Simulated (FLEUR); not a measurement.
# Collinear magnetic orders of BeCo with FLEUR, part 3 of 4

Wanted: the moments of BeCo and the energy of each order that was tried.

FLEUR MaX-R8.1; PBE; all-electron FLAPW, Dirac cores, scalar-relativistic bands.

So far. Step 3 (Run 2 (antiferro q=(1/2,1/2,1/2) +-)): It lies 7.24 meV a seeded atom over the first start. Step 4 (Order 3, typed as antiferro q=(0,1/2,1/2) +-): It lies 7.24 meV a seeded atom over the first start.

**5. Run 4 (antiferro q=(0,0,1/2) +-)**

Another pattern of signs weighs the neighbour shells otherwise.

This order needs a doubled cell of 4 atoms. The mesh is halved along the doubled vector, so that both cells sample the same points. The k list default-1 (kpts.xml, not shown) is a Γ-centred 10×10×5 mesh.

inp.xml reads:

```
<?xml version="1.0" encoding="UTF-8" standalone="no"?>
<fleurInput fleurInputVersion="0.39">
   <comment>
      BeCo
   </comment>
   <calculationSetup>
      <cutoffs Kmax="4.0" Gmax="12.0" GmaxXC="12.0" numbands="0"/>
      <scfLoop itmax="90" minDistance="0.00002" maxIterBroyd="15" imix="Anderson" alpha="0.05" precondParam="0.0" spinf="2.0" sdNocoIR="T"/>
      <coreElectrons ctail="T" frcor="F" kcrel="0" coretail_lmax="0"/>
      <xcFunctional name="pbe" relativisticCorrections="F"/>
      <magnetism jspins="2"/>
      <soc l_soc="F" theta="0.0" phi="0.0" spav="F"/>
      <expertModes spex="0" secvar="F"/>
      <geometryOptimization l_f="F" forcealpha="1.0" forcemix="BFGS" epsdisp="0.00001" epsforce="0.00001"/>
      <ldaU l_linMix="F" mixParam="0.05" spinf="1.0"/>
   </calculationSetup>
   <cell>
      <bzIntegration valenceElectrons="38.0" mode="hist" fermiSmearingEnergy="0.00110248">
         <kPointListSelection listName="default-1"/>
         <xi:include xmlns:xi="http://www.w3.org/2001/XInclude" href="kpts.xml"> </xi:include>
      </bzIntegration>
      <xi:include xmlns:xi="http://www.w3.org/2001/XInclude" href="sym.xml"> </xi:include>
      <bulkLattice scale="1.0">
         <bravaisMatrix>
            <row-1>    4.9246262807075993     0.0000000000000000     0.0000000000000000</row-1>
            <row-2>    0.0000000000000000     4.9246262807075993     0.0000000000000000</row-2>
            <row-3>    0.0000000000000000     0.0000000000000000     9.8492525614151987</row-3>
         </bravaisMatrix>
      </bulkLattice>
   </cell>
   <atomSpecies>
      <species name="Beryllium (Be)" element="Be" atomicNumber="4">
         <mtSphere radius="1.5" gridPoints="497" logIncrement="0.02"/>
         <atomicCutoffs lmax="6" lnonsphr="4"/>
         <electronConfig flipSpins="F">
            <coreConfig>(1s1/2)</coreConfig>
            <valenceConfig>(2s1/2)</valenceConfig>
         </electronConfig>
         <energyParameters s="2" p="2" d="3" f="4"/>
      </species>
      <species name="Cobalt (Co2.001" element="Co" atomicNumber="27">
         <mtSphere radius="2.4" gridPoints="793" logIncrement="0.015"/>
         <atomicCutoffs lmax="10" lnonsphr="8"/>
         <electronConfig flipSpins="F">
            <coreConfig>(1s1/2) (2s1/2) (2p1/2) (2p3/2)</coreConfig>
            <valenceConfig>(3s1/2) (3p1/2) (3p3/2) (4s1/2) (3d3/2) (3d5/2)</valenceConfig>
            <stateOccupation state="(3d3/2)" spinUp="1.5005" spinDown="1.2995"/>
            <stateOccupation state="(3d5/2)" spinUp="3.0" spinDown="1.2"/>
         </electronConfig>
         <energyParameters s="4" p="4" d="3" f="4"/>
         <lo type="SCLO" l="0" n="3" eDeriv="0"/>
         <lo type="SCLO" l="1" n="3" eDeriv="0"/>
      </species>
      <species name="Cobalt (Co-2.001" element="Co" atomicNumber="27">
         <mtSphere radius="2.4" gridPoints="793" logIncrement="0.015"/>
         <atomicCutoffs lmax="10" lnonsphr="8"/>
         <electronConfig flipSpins="F">
            <coreConfig>(1s1/2) (2s1/2) (2p1/2) (2p3/2)</coreConfig>
            <valenceConfig>(3s1/2) (3p1/2) (3p3/2) (4s1/2) (3d3/2) (3d5/2)</valenceConfig>
            <stateOccupation state="(3d3/2)" spinUp="1.2995" spinDown="1.5005"/>
            <stateOccupation state="(3d5/2)" spinUp="1.2" spinDown="3.0"/>
         </electronConfig>
         <energyParameters s="4" p="4" d="3" f="4"/>
         <lo type="SCLO" l="0" n="3" eDeriv="0"/>
         <lo type="SCLO" l="1" n="3" eDeriv="0"/>
      </species>
   </atomSpecies>
   <atomGroups>
      <atomGroup species="Beryllium (Be)">
         <relPos label="                   1">.0000000000 .0000000000 -1.000/4.000</relPos>
         <relPos label="                   2">.0000000000 .0000000000 1.000/4.000</relPos>
         <force calculate="T" relaxXYZ="TTT"/>
      </atomGroup>
      <atomGroup species="Cobalt (Co2.001">
         <relPos label="                   3">1.000/2.000 1.000/2.000 .0000000000</relPos>
         <force calculate="T" relaxXYZ="TTT"/>
      </atomGroup>
      <atomGroup species="Cobalt (Co-2.001">
         <relPos label="                   4">1.000/2.000 1.000/2.000 1.000/2.000</relPos>
         <force calculate="T" relaxXYZ="TTT"/>
      </atomGroup>
   </atomGroups>
   <output dos="F" band="F" slice="F">
      <bandDOS minEnergy="-.5*Htr" maxEnergy="0.5*Htr" sigma="0.015" storeEVData="T"/>
      <plotting iplot="0" polar="F">
         <plot TwoD="T" vec1="  1.0  0.0  0.0" vec2="  0.0  1.0  0.0" vec3="  0.0  0.0  1.0" zero="  0.0  0.0  0.0" file="plot"/>
      </plotting>
      <moessbauerParams electricFieldGradient="F" isomerShift="F" coreHyperfine="F" valenceHyperfine="F"/>
   </output>
</fleurInput>
```

crystal.txt reads:

```
BeCo
&input film=F cartesian=F /
2.60600000000  0.00000000000  0.00000000000
0.00000000000  2.60600000000  0.00000000000
0.00000000000  0.00000000000  5.21200000000
1.8897261246
1.0 1.0 1.0

4
4 0.00000000000  0.00000000000  0.00000000000
4 0.00000000000  0.00000000000  0.50000000000
27 0.50000000000  0.50000000000  0.25000000000 : 2.001
27 0.50000000000  0.50000000000  0.75000000000 : -2.001

&kpt div1=10 div2=10 div3=5 gamma=T /
```

Launch:

```console
OMP_NUM_THREADS=1 inpgen -f crystal.txt > inpgen.log  # inp.xml is then edited as shown
OMP_NUM_THREADS=1 mpirun -n 4 fleur_MPI > fleur.log
```

The program printed:

```text
[banner, memory and clock lines left out]
Welcome to FLEUR        (www.flapw.de)
      MaX-Release 8.1          (www.max-centre.eu)

 ========== k-point set info ==========
 Selected k-point list: default-1
 k-point list type: mesh
 0 x 0 x 0
 Number of k points: 64

 [... set-up left out ...]
 Iteration:     1   Distance:      20.20125645 me/bohr^3
Nuclear radius smaller than smallest radial mesh point for atom type 1 -- skipping its core isomer shift
 Iteration:     2   Distance:      19.94534852 me/bohr^3
[...]
<sumOfEigenvalues value="    -1617.5618733604">
               <coreElectrons value="-1588.5495708260"/>
               <valenceElectrons value="-29.0123025344"/>
            </sumOfEigenvalues>
         [... left out ...]
            <freeEnergy value="-2816.5403382759"/>
            <extrapolationTo0K value="-2816.5400752282"/>
         </totalEnergy>
         <densityConvergence units="me/bohr^3">
            <chargeDensity spin="1" distance="0.0000087487"/>
            <chargeDensity spin="2" distance="0.0000118251"/>
            <overallChargeDensity distance="0.0000151871"/>
            <spinDensity distance="0.0000142161"/>
         </densityConvergence>
      </iteration>
```

It took 71 s on 4 MPI ranks of Intel Xeon 6975P-C (Granite Rapids), shared host; peak memory 0.32 GiB; 4.7 min of CPU time.

This step gave:

```yaml
free_energy: -76641.9670 eV
program_s_band_gap_on_this_mesh_in_a_metal_only_a_level_spacing: 0.008932 eV
final_state: weak moments in the typed pattern, under 0.15 μB
```

It lies 7.22 meV a seeded atom over the first start.

**6. Run 5 (no spin polarisation)**

Without spin polarisation no moment can form, so the difference from the other runs is what forming moments gains.

The k list default-1 (kpts.xml, not shown) is a Γ-centred 10×10×10 mesh.

inp.xml reads:

```
<?xml version="1.0" encoding="UTF-8" standalone="no"?>
<fleurInput fleurInputVersion="0.39">
   <comment>
      BeCo
   </comment>
   <calculationSetup>
      <cutoffs Kmax="4.0" Gmax="12.0" GmaxXC="12.0" numbands="0"/>
      <scfLoop itmax="90" minDistance="0.00002" maxIterBroyd="15" imix="Anderson" alpha="0.05" precondParam="0.0" spinf="2.0" sdNocoIR="T"/>
      <coreElectrons ctail="T" frcor="F" kcrel="0" coretail_lmax="0"/>
      <xcFunctional name="pbe" relativisticCorrections="F"/>
      <magnetism jspins="1"/>
      <soc l_soc="F" theta="0.0" phi="0.0" spav="F"/>
      <expertModes spex="0" secvar="F"/>
      <geometryOptimization l_f="F" forcealpha="1.0" forcemix="BFGS" epsdisp="0.00001" epsforce="0.00001"/>
      <ldaU l_linMix="F" mixParam="0.05" spinf="1.0"/>
   </calculationSetup>
   <cell>
      <bzIntegration valenceElectrons="19.0" mode="hist" fermiSmearingEnergy="0.00110248">
         <kPointListSelection listName="default-1"/>
         <xi:include xmlns:xi="http://www.w3.org/2001/XInclude" href="kpts.xml"> </xi:include>
      </bzIntegration>
      <xi:include xmlns:xi="http://www.w3.org/2001/XInclude" href="sym.xml"> </xi:include>
      <bulkLattice scale="1.0">
         <bravaisMatrix>
            <row-1>    4.9246262807075993     0.0000000000000000     0.0000000000000000</row-1>
            <row-2>    0.0000000000000000     4.9246262807075993     0.0000000000000000</row-2>
            <row-3>    0.0000000000000000     0.0000000000000000     4.9246262807075993</row-3>
         </bravaisMatrix>
      </bulkLattice>
   </cell>
   <atomSpecies>
      <species name="Beryllium (Be)" element="Be" atomicNumber="4">
         <mtSphere radius="1.5" gridPoints="497" logIncrement="0.02"/>
         <atomicCutoffs lmax="6" lnonsphr="4"/>
         <electronConfig flipSpins="F">
            <coreConfig>(1s1/2)</coreConfig>
            <valenceConfig>(2s1/2)</valenceConfig>
         </electronConfig>
         <energyParameters s="2" p="2" d="3" f="4"/>
      </species>
      <species name="Cobalt (Co)" element="Co" atomicNumber="27">
         <mtSphere radius="2.4" gridPoints="793" logIncrement="0.015"/>
         <atomicCutoffs lmax="10" lnonsphr="8"/>
         <electronConfig flipSpins="F">
            <coreConfig>(1s1/2) (2s1/2) (2p1/2) (2p3/2)</coreConfig>
            <valenceConfig>(3s1/2) (3p1/2) (3p3/2) (4s1/2) (3d3/2) (3d5/2)</valenceConfig>
            <stateOccupation state="(3d3/2)" spinUp="1.400000" spinDown="1.400000"/>
            <stateOccupation state="(3d5/2)" spinUp="2.100000" spinDown="2.100000"/>
         </electronConfig>
         <energyParameters s="4" p="4" d="3" f="4"/>
         <lo type="SCLO" l="0" n="3" eDeriv="0"/>
         <lo type="SCLO" l="1" n="3" eDeriv="0"/>
      </species>
   </atomSpecies>
   <atomGroups>
      <atomGroup species="Beryllium (Be)">
         <relPos label="                   1">.0000000000 .0000000000 .0000000000</relPos>
         <force calculate="T" relaxXYZ="TTT"/>
      </atomGroup>
      <atomGroup species="Cobalt (Co)">
         <relPos label="                   2">1.000/2.000 1.000/2.000 1.000/2.000</relPos>
         <force calculate="T" relaxXYZ="TTT"/>
      </atomGroup>
   </atomGroups>
   <output dos="F" band="F" slice="F">
      <bandDOS minEnergy="-.5*Htr" maxEnergy="0.5*Htr" sigma="0.015" storeEVData="T"/>
      <plotting iplot="0" polar="F">
         <plot TwoD="T" vec1="  1.0  0.0  0.0" vec2="  0.0  1.0  0.0" vec3="  0.0  0.0  1.0" zero="  0.0  0.0  0.0" file="plot"/>
      </plotting>
      <moessbauerParams electricFieldGradient="F" isomerShift="F" coreHyperfine="F" valenceHyperfine="F"/>
   </output>
</fleurInput>
```

crystal.txt reads:

```
BeCo
&input film=F cartesian=F /
2.60600000000  0.00000000000  0.00000000000
0.00000000000  2.60600000000  0.00000000000
0.00000000000  0.00000000000  2.60600000000
1.8897261246
1.0 1.0 1.0

2
4 0.00000000000  0.00000000000  0.00000000000
27 0.50000000000  0.50000000000  0.50000000000

&kpt div1=10 div2=10 div3=10 gamma=T /
```

The program printed:

```text
[banner, memory and clock lines left out]
Welcome to FLEUR        (www.flapw.de)
      MaX-Release 8.1          (www.max-centre.eu)

 ========== k-point set info ==========
 Selected k-point list: default-1
 k-point list type: mesh
 10 x 10 x 10
 Number of k points: 56

 [... set-up left out ...]
 Iteration:     1   Distance:      15.48773772 me/bohr^3
Nuclear radius smaller than smallest radial mesh point for atom type 1 -- skipping its core isomer shift
 Iteration:     2   Distance:      14.25287806 me/bohr^3
[...]
<FermiEnergy value="0.3208327451" units="Htr"/>
         [... left out ...]
         <totalEnergy value="    -1408.2699011020" units="Htr">
            <sumOfEigenvalues value="     -808.7804273291">
               <coreElectrons value="-794.2746129726"/>
               <valenceElectrons value="-14.5058143564"/>
            </sumOfEigenvalues>
         [... left out ...]
            <freeEnergy value="-1408.2701681855"/>
            <extrapolationTo0K value="-1408.2700346437"/>
         </totalEnergy>
         <densityConvergence units="me/bohr^3">
            <chargeDensity spin="1" distance="0.0000017176"/>
         </densityConvergence>
      </iteration>
```

Run time: 4.7 s. Hardware: 4 MPI ranks; peak memory 0.2 GiB; 18 s of CPU time.

This step gave:

```yaml
free_energy: -38320.9835 eV
program_s_band_gap_on_this_mesh_in_a_metal_only_a_level_spacing: 0.01775 eV
final_state: non-magnetic (no spin polarisation)
```

It lies 7.24 meV a seeded atom over the first start.

**7. A faulty input**

A slip in the input shows what the program catches and what it lets pass.

inp.xml reads:

```
<?xml version="1.0" encoding="UTF-8" standalone="no"?>
<fleurInput fleurInputVersion="0.39">
   <comment>
      BeCo
   </comment>
   <calculationSetup>
      <cutoffs Kmax="4.0" Gmax="12.0" GmaxXC="12.0" numbands="0"/>
      <scfLoop itmax="60" minDistance="0.00002" maxIterBroyd="15" imix="Anderson" alpha="0.05" precondParam="0.0" spinf="2.0" sdNocoIR="T"/>
      <coreElectrons ctail="T" frcor="F" kcrel="0" coretail_lmax="0"/>
      <xcFunctional name="pbe" relativisticCorrections="F"/>
      <magnetism jspins="2"/>
      <soc l_soc="F" theta="0.0" phi="0.0" spav="F"/>
      <expertModes spex="0" secvar="F"/>
      <geometryOptimization l_f="F" forcealpha="1.0" forcemix="BFGS" epsdisp="0.00001" epsforce="0.00001"/>
      <ldaU l_linMix="F" mixParam="0.05" spinf="1.0"/>
   </calculationSetup>
   <cell>
      <bzIntegration valenceElectrons="17.0" mode="hist" fermiSmearingEnergy="0.00110248">
         <kPointListSelection listName="default-1"/>
         <xi:include xmlns:xi="http://www.w3.org/2001/XInclude" href="kpts.xml"> </xi:include>
      </bzIntegration>
      <xi:include xmlns:xi="http://www.w3.org/2001/XInclude" href="sym.xml"> </xi:include>
      <bulkLattice scale="1.0">
         <bravaisMatrix>
            <row-1>    4.9246262807075993     0.0000000000000000     0.0000000000000000</row-1>
            <row-2>    0.0000000000000000     4.9246262807075993     0.0000000000000000</row-2>
            <row-3>    0.0000000000000000     0.0000000000000000     4.9246262807075993</row-3>
         </bravaisMatrix>
      </bulkLattice>
   </cell>
   <atomSpecies>
      <species name="Beryllium (Be)" element="Be" atomicNumber="4">
         <mtSphere radius="1.5" gridPoints="497" logIncrement="0.02"/>
         <atomicCutoffs lmax="6" lnonsphr="4"/>
         <electronConfig flipSpins="F">
            <coreConfig>(1s1/2)</coreConfig>
            <valenceConfig>(2s1/2)</valenceConfig>
         </electronConfig>
         <energyParameters s="2" p="2" d="3" f="4"/>
      </species>
      <species name="Cobalt (Co2.001" element="Co" atomicNumber="27">
         <mtSphere radius="2.4" gridPoints="793" logIncrement="0.015"/>
         <atomicCutoffs lmax="10" lnonsphr="8"/>
         <electronConfig flipSpins="F">
            <coreConfig>(1s1/2) (2s1/2) (2p1/2) (2p3/2)</coreConfig>
            <valenceConfig>(3s1/2) (3p1/2) (3p3/2) (4s1/2) (3d3/2) (3d5/2)</valenceConfig>
            <stateOccupation state="(3d3/2)" spinUp="1.5005" spinDown="1.2995"/>
            <stateOccupation state="(3d5/2)" spinUp="3.0" spinDown="1.2"/>
         </electronConfig>
         <energyParameters s="4" p="4" d="3" f="4"/>
         <lo type="SCLO" l="0" n="3" eDeriv="0"/>
         <lo type="SCLO" l="1" n="3" eDeriv="0"/>
      </species>
   </atomSpecies>
   <atomGroups>
      <atomGroup species="Beryllium (Be)">
         <relPos label="                   1">.0000000000 .0000000000 .0000000000</relPos>
         <force calculate="T" relaxXYZ="TTT"/>
      </atomGroup>
      <atomGroup species="Cobalt (Co2.001">
         <relPos label="                   2">1.000/2.000 1.000/2.000 1.000/2.000</relPos>
         <force calculate="T" relaxXYZ="TTT"/>
      </atomGroup>
   </atomGroups>
   <output dos="F" band="F" slice="F">
      <bandDOS minEnergy="-.5*Htr" maxEnergy="0.5*Htr" sigma="0.015" storeEVData="T"/>
      <plotting iplot="0" polar="F">
         <plot TwoD="T" vec1="  1.0  0.0  0.0" vec2="  0.0  1.0  0.0" vec3="  0.0  0.0  1.0" zero="  0.0  0.0  0.0" file="plot"/>
      </plotting>
      <moessbauerParams electricFieldGradient="F" isomerShift="F" coreHyperfine="F" valenceHyperfine="F"/>
   </output>
</fleurInput>
```

crystal.txt reads:

```
BeCo
&input film=F cartesian=F /
2.60600000000  0.00000000000  0.00000000000
0.00000000000  2.60600000000  0.00000000000
0.00000000000  0.00000000000  2.60600000000
1.8897261246
1.0 1.0 1.0

2
4 0.00000000000  0.00000000000  0.00000000000
27 0.50000000000  0.50000000000  0.50000000000 : 2.001

&kpt div1=10 div2=10 div3=10 gamma=T /
```

The program printed:

```text
[banner, memory and clock lines left out]
Welcome to FLEUR        (www.flapw.de)
      MaX-Release 8.1          (www.max-centre.eu)

 ========== k-point set info ==========
 Selected k-point list: default-1
 k-point list type: mesh
 10 x 10 x 10
 Number of k points: 56

 ------------Calculation Setup---------------------------
 Number of PE/node        :            4
 Number of OMP-threads    :            1
 k-points in parallel     :            4
 pe's per k-point         :            1
 No of k-point loops      :           14
 Eigenvalue solver        :       lapack
 Number of basis functions:          152
 Approximate size of matrices (H+S) per k-point:         0.000 GB
************FLEUR-Warning*****************
Error message: Starting density not charge neutral
Error occurred in subroutine: stden.f90
Hint: Your electronic configuration might be broken
Error from PE:0/4
*****************************************
Warnings not ignored. To make the warning nonfatal create a file 'JUDFT_WARN_ONLY' in the working directory or start FLEUR with the -warn_only command line option.
Memory (rank 0): 0.035 GB (peak 0.028 GB)
```

It took 2.9 s on 4 MPI ranks; peak memory 0.14 GiB.

The run ended with an error.

The program's message: “Starting density not charge neutral”

The fault in the input: two valence electrons too few.

valenceElectrons must match the valence configurations of all atoms.

**8. Energies of the orders**

Free energies are divided by the number of seeded atoms, so that cells of unlike size compare. Wavevectors q in the names are fractions of the primitive cell's reciprocal vectors.

Orders:

| start | final state | typed order kept | energy over the lowest (meV a seeded atom) | largest sphere moment (μB) | net moment (μB a primitive cell) | mesh matched | CPU time (s) |
| --- | --- | --- | --- | --- | --- | --- | --- |
| ferro + | ferromagnetic | yes | 0 | 0.4679 | 0.4351 | yes | 48.15 |
| antiferro q=(1/2,1/2,1/2) +- | non-magnetic | no | 7.245 | 0 | 0 | yes | 134.4 |
| antiferro q=(0,1/2,1/2) +- | non-magnetic | no | 7.244 | 0 | 0 | yes | 261 |
| antiferro q=(0,0,1/2) +- | weak moments in the typed pattern, under 0.15 μB | no | 7.217 | 0.06723 | 0 | yes | 284.6 |
| no spin polarisation | non-magnetic | - | 7.243 | 0 | 0 | yes | 17.55 |

[end of part 3 of 4]

[Logs and program files are shortened in this print: banners, set-up blocks, solver, clock and traceback lines can be left out without a mark of their own.]

[Logs are printed without paths, hosts, clocks, repeated set-up lines and the standing remarks that a program may print on its own settings, such as how far it seeks lower states.]

[Hosts, paths, dates, database ids (printed as entryN), source tags and the programs' standing remarks are cut or masked in the printed files.]

[Where a cell is said to come from a database of computed structures, the database is the Materials Project.]
